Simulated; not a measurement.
# AlN (P6_3mc): G0W0 against the exchange fraction of its start

How do the start's gap and the G0W0 gap of AlN (P6_3mc) follow the exact-exchange fraction?

Program: an electronic-structure code. Level of theory: G0W0 on a series of starts, plane waves, PAW. Results are calculated unless marked as measured.

Most raw output is cut from this account.

The database entry behind the starting cell differs from later determinations by our own check (inner coordinate u about 0.002 short), so it need not match the best structure at ambient conditions.

## (1) The starting structure

The structure is hexagonal, space group P6_3mc (No. 186). Conventional cell: a = 3.113 Å, b = 3.113 Å, c = 4.981 Å, α = 90.00°, β = 90.00°, γ = 120.00°. Nearest to Al lie 4 N at 1.89 Å. Nearest to N lie 4 Al at 1.89 Å. Farther neighbours and most contacts between anions are not listed.

The cell and positions come from the Crystallography Open Database and are kept as given unless a step says otherwise.

## (2) Start PBE

G0W0 replaces the xc potential by the self-energy, built once from these orbitals. Only a window of levels is corrected, while the sums run over the empty bands that the input names. This step takes PAW set soft_1 files.

This step: G0W0 on PBE, plane waves, PAW; PAW set soft_1.

Input file input.yaml:

```yaml
crystal:
  lattice:
    - [3.113, 0.0, 0.0]
    - [-1.5565, 2.695937082, 0.0]
    - [0.0, 0.0, 4.981]
  atoms:
    - { symbol: Al, position: [0.3333333333, 0.6666666667, 0.0] }
    - { symbol: Al, position: [0.6666666667, 0.3333333333, 0.5] }
    - { symbol: "N", position: [0.3333333333, 0.6666666667, 0.38] }
    - { symbol: "N", position: [0.6666666667, 0.3333333333, 0.88] }
kpoints:
  mp_grid: { grid: [9, 9, 4] }
hamiltonian:
  xc: pbe
  pseudopotentials: { kind: paw, paw: { folder: soft_1 } }
scf:
  occupations: { method: fixed }
gw:
  n_empty_bands: 174
  ecut_chi: 150.0
  qp_bands: [v2, c2]
  qp_kpoints: band_edges
  screening: { model: contour_deformation }
```

On the command line:

```bash
$ dft run input.yaml --threads 3 --pin off --max-ram 92160MiB --backend cuda --events-out ev --progress --plain --runs-dir out --devices 1 --max-vram 13GiB
```

Run time: 32 s. Hardware: 1 × NVIDIA H100 80GB HBM3 (shared by 6 runs) with 3 threads of AMD EPYC 7R13 (Zen 3), shared host; peak memory 1.3 GiB.

This step gave:

```
bands summed                                 : 182
RPA ε∞ on this mesh (eigenvalues)            : 4.173, 4.173, 4.369
plane waves in the screening matrix          : 159
q-points in the mesh                         : 324
G0W0 gap on the mesh                         : 5.866 eV
k of the valence top                         : 0, 0, 0
k of the conduction bottom                   : 0, 0, 0
starting gap on the mesh                     : 4.214 eV
Z at the valence top                         : 0.7817
Z at the conduction bottom                   : 0.8172
least direct G0W0 gap on the computed points : 5.866 eV
```

The gap on the mesh goes from 4.21 eV to 5.87 eV, a correction of +1.65 eV. Between the two edge states, bare exchange in place of the xc potential would open the gap by 8.58 eV, and correlation takes back 6.93 eV.

## (3) Start PBE with 5 % screened exact exchange

The share of exact exchange in the start is moved, to follow start and result together. These starts are built on PBE, whatever the semilocal base run was.

This step: G0W0 on PBE, screened, (fraction 0.05, omega 0.2078 1/A), plane waves, PAW; PAW set soft_1.

Changes to input.yaml since step 2:

```diff
@@ -13,3 +13,6 @@
 hamiltonian:
-  xc: pbe
+  xc:
+    exchange: pbe
+    correlation: pbe
+    exx: { coeff: 0.05, omega: 0.2078 }
   pseudopotentials: { kind: paw, paw: { folder: soft_1 } }
```

Run time: 51 s. Hardware: 1 × NVIDIA H100 80GB HBM3 (shared by 6 runs) with 3 threads; peak memory 1.7 GiB.

This step gave:

```yaml
bands_summed: 182
rpa_eps_infinity_on_this_mesh_eigenvalues: 4.028, 4.028, 4.208
plane_waves_in_the_screening_matrix: 159
q_points_in_the_mesh: 324
g0w0_gap_on_the_mesh: 5.999 eV
k_of_the_valence_top: 0, 0, 0
k_of_the_conduction_bottom: 0, 0, 0
starting_gap_on_the_mesh: 4.480 eV
z_at_the_valence_top: 0.7875
z_at_the_conduction_bottom: 0.8221
least_direct_g0w0_gap_on_the_computed_points: 5.999 eV
```

Against the run with 9×9×4 mesh, 174 empty bands, screening to 150 eV, PAW set soft_1 files on PBE, the gap moves by +0.13 eV, while the start moved by +0.27 eV.

## (4) Start PBE with 10 % screened exact exchange

This step: G0W0 on PBE, screened, (fraction 0.1, omega 0.2078 1/A), plane waves, PAW; PAW set soft_1.

Changes to input.yaml since step 3:

```diff
@@ -16,3 +16,3 @@
     correlation: pbe
-    exx: { coeff: 0.05, omega: 0.2078 }
+    exx: { coeff: 0.1, omega: 0.2078 }
   pseudopotentials: { kind: paw, paw: { folder: soft_1 } }
```

Wall time 63 s (1 × NVIDIA H100 80GB HBM3 (shared by 6 runs) with 3 threads); peak memory 1.7 GiB.

This step gave:

```
bands summed                                 : 182
RPA ε∞ on this mesh (eigenvalues)            : 3.893, 3.893, 4.060
plane waves in the screening matrix          : 159
G0W0 gap on the mesh                         : 6.130 eV
k of the valence top                         : 0, 0, 0
k of the conduction bottom                   : 0, 0, 0
starting gap on the mesh                     : 4.750 eV
least direct G0W0 gap on the computed points : 6.130 eV
```

Against the run with 9×9×4 mesh, 174 empty bands, screening to 150 eV, PAW set soft_1 files on PBE with 5 % screened exact exchange, the gap moves by +0.13 eV, while the start moved by +0.27 eV.

## (5) Start PBE with 35 % screened exact exchange

This step: G0W0 on PBE, screened, (fraction 0.35, omega 0.2078 1/A), plane waves, PAW; PAW set soft_1.

Changes to input.yaml since step 4:

```diff
@@ -16,3 +16,3 @@
     correlation: pbe
-    exx: { coeff: 0.1, omega: 0.2078 }
+    exx: { coeff: 0.35, omega: 0.2078 }
   pseudopotentials: { kind: paw, paw: { folder: soft_1 } }
```

The job ended after 94 s (1 × NVIDIA H100 80GB HBM3 (shared by 6 runs) with 3 threads; peak memory 1.7 GiB).

Numbers from this step:

```
bands summed                                 : 182
RPA ε∞ on this mesh (eigenvalues)            : 3.356, 3.356, 3.473
plane waves in the screening matrix          : 159
G0W0 gap on the mesh                         : 6.746 eV
k of the valence top                         : 0, 0, 0
k of the conduction bottom                   : 0, 0, 0
starting gap on the mesh                     : 6.149 eV
least direct G0W0 gap on the computed points : 6.746 eV
```

Against the run with 9×9×4 mesh, 174 empty bands, screening to 150 eV, PAW set soft_1 files on PBE with 10 % screened exact exchange, the gap moves by +0.62 eV, while the start moved by +1.40 eV.

## (6) Start PBE with 40 % screened exact exchange

This step: G0W0 on PBE, screened, (fraction 0.4, omega 0.2078 1/A), plane waves, PAW; PAW set soft_1.

Changes to input.yaml since step 5:

```diff
@@ -16,3 +16,3 @@
     correlation: pbe
-    exx: { coeff: 0.35, omega: 0.2078 }
+    exx: { coeff: 0.4, omega: 0.2078 }
   pseudopotentials: { kind: paw, paw: { folder: soft_1 } }
```

Wall time 45 s (1 × NVIDIA H100 80GB HBM3 (shared by 6 runs) with 3 threads); peak memory 1.8 GiB; 66 s of CPU time.

Numbers from this step:

* bands summed: 182
* RPA ε∞ on this mesh (eigenvalues): 3.269, 3.269, 3.379
* plane waves in the screening matrix: 159
* G0W0 gap on the mesh: 6.862 eV
* k of the valence top: 0, 0, 0
* k of the conduction bottom: 0, 0, 0
* starting gap on the mesh: 6.438 eV
* least direct G0W0 gap on the computed points: 6.862 eV

Against the run with 9×9×4 mesh, 174 empty bands, screening to 150 eV, PAW set soft_1 files on PBE with 35 % screened exact exchange, the gap moves by +0.12 eV, while the start moved by +0.29 eV.

## (7) Start PBE with 60 % screened exact exchange

This step: G0W0 on PBE, screened, (fraction 0.6, omega 0.2078 1/A), plane waves, PAW; PAW set soft_1.

Changes to input.yaml since step 6:

```diff
@@ -16,3 +16,3 @@
     correlation: pbe
-    exx: { coeff: 0.4, omega: 0.2078 }
+    exx: { coeff: 0.6, omega: 0.2078 }
   pseudopotentials: { kind: paw, paw: { folder: soft_1 } }
```

Run time: 66 s. Hardware: 1 × NVIDIA H100 80GB HBM3 (shared by 6 runs) with 3 threads; peak memory 1.8 GiB.

Numbers from this step:

* bands summed: 182
* RPA ε∞ on this mesh (eigenvalues): 2.973, 2.973, 3.060
* plane waves in the screening matrix: 159
* G0W0 gap on the mesh: 7.302 eV
* k of the valence top: 0, 0, 0
* k of the conduction bottom: 0, 0, 0
* starting gap on the mesh: 7.616 eV
* least direct G0W0 gap on the computed points: 7.302 eV

Against the run with 9×9×4 mesh, 174 empty bands, screening to 150 eV, PAW set soft_1 files on PBE with 40 % screened exact exchange, the gap moves by +0.44 eV, while the start moved by +1.18 eV.

## (8) The series

All with 9×9×4 mesh, 174 empty bands, screening to 150 eV, PAW set soft_1 files. The hybrids mix exact exchange into PBE, at short range alone; the row at zero is PBE. Times are wall times on 1 × NVIDIA H100 80GB HBM3 (shared by 6 runs) with 3 threads of AMD EPYC 7R13 (Zen 3), shared host, good to a factor of about two.

```csv
exact-exchange fraction,starting gap (eV),G0W0 gap (eV),shift (eV),mean RPA ε∞,time
0,4.21,5.87,+1.65,4.24,32 s
0.05,4.48,6.00,+1.52,4.09,51 s
0.1,4.75,6.13,+1.38,3.95,63 s
0.35,6.15,6.75,+0.60,3.39,94 s
0.4,6.44,6.86,+0.42,3.31,45 s
0.6,7.62,7.30,−0.31,3.00,66 s
```

How the two edges are built up, in eV (the quasiparticle level is the starting level plus Σx plus Σc less Vxc):

```csv
run,edge,start,Σx,Σc,Vxc,Z,QP
PBE,valence top,7.11,-21.78,3.04,-17.81,0.78,6.19
PBE,conduction bottom,11.33,-9.84,-3.89,-14.46,0.82,12.05
PBE with 60 % screened exact exchange,valence top,4.83,-21.80,2.39,-19.96,0.84,5.38
PBE with 60 % screened exact exchange,conduction bottom,12.45,-8.92,-3.60,-12.75,0.87,12.68
```

For a hybrid start, Vxc holds its share of exact exchange.

## (9) Outcome

```
PBE                                   : start 4.21 eV, G0W0 5.87 eV
PBE with 5 % screened exact exchange  : start 4.48 eV, G0W0 6.00 eV
PBE with 10 % screened exact exchange : start 4.75 eV, G0W0 6.13 eV
PBE with 35 % screened exact exchange : start 6.15 eV, G0W0 6.75 eV
PBE with 40 % screened exact exchange : start 6.44 eV, G0W0 6.86 eV
PBE with 60 % screened exact exchange : start 7.62 eV, G0W0 7.30 eV
known limits                          : not at the basis limit
```

In words: From 0 to 0.6 the starting gap changes by +3.40 eV and the G0W0 gap by +1.44 eV, while the mean ε∞ goes from 4.24 to 3.00. The correction changes sign near 0.51, where start and G0W0 agree at about 7.12 eV. Bands and cutoff are finite, so the gap is not at the basis limit. The miss can reach some tenths of an eV and take either sign; the mesh is an error of its own.

[Paths, hosts, dates, memory and timing lines, banners, echoed tables and standing remarks are left out of the program output.]

[Logs are printed without paths, hosts, clocks, repeated set-up lines and the standing remarks that a program may print on its own settings, such as how far it seeks lower states.]

[Runs of the session that timed out or met a known fault of the program may be left out.]

[Cells called generated may have been cut or substituted from an entry of the Crystallography Open Database or the Materials Project.]

[Hosts, paths, dates, database ids (printed as entryN), source tags and the programs' standing remarks are cut or masked in the printed files.]
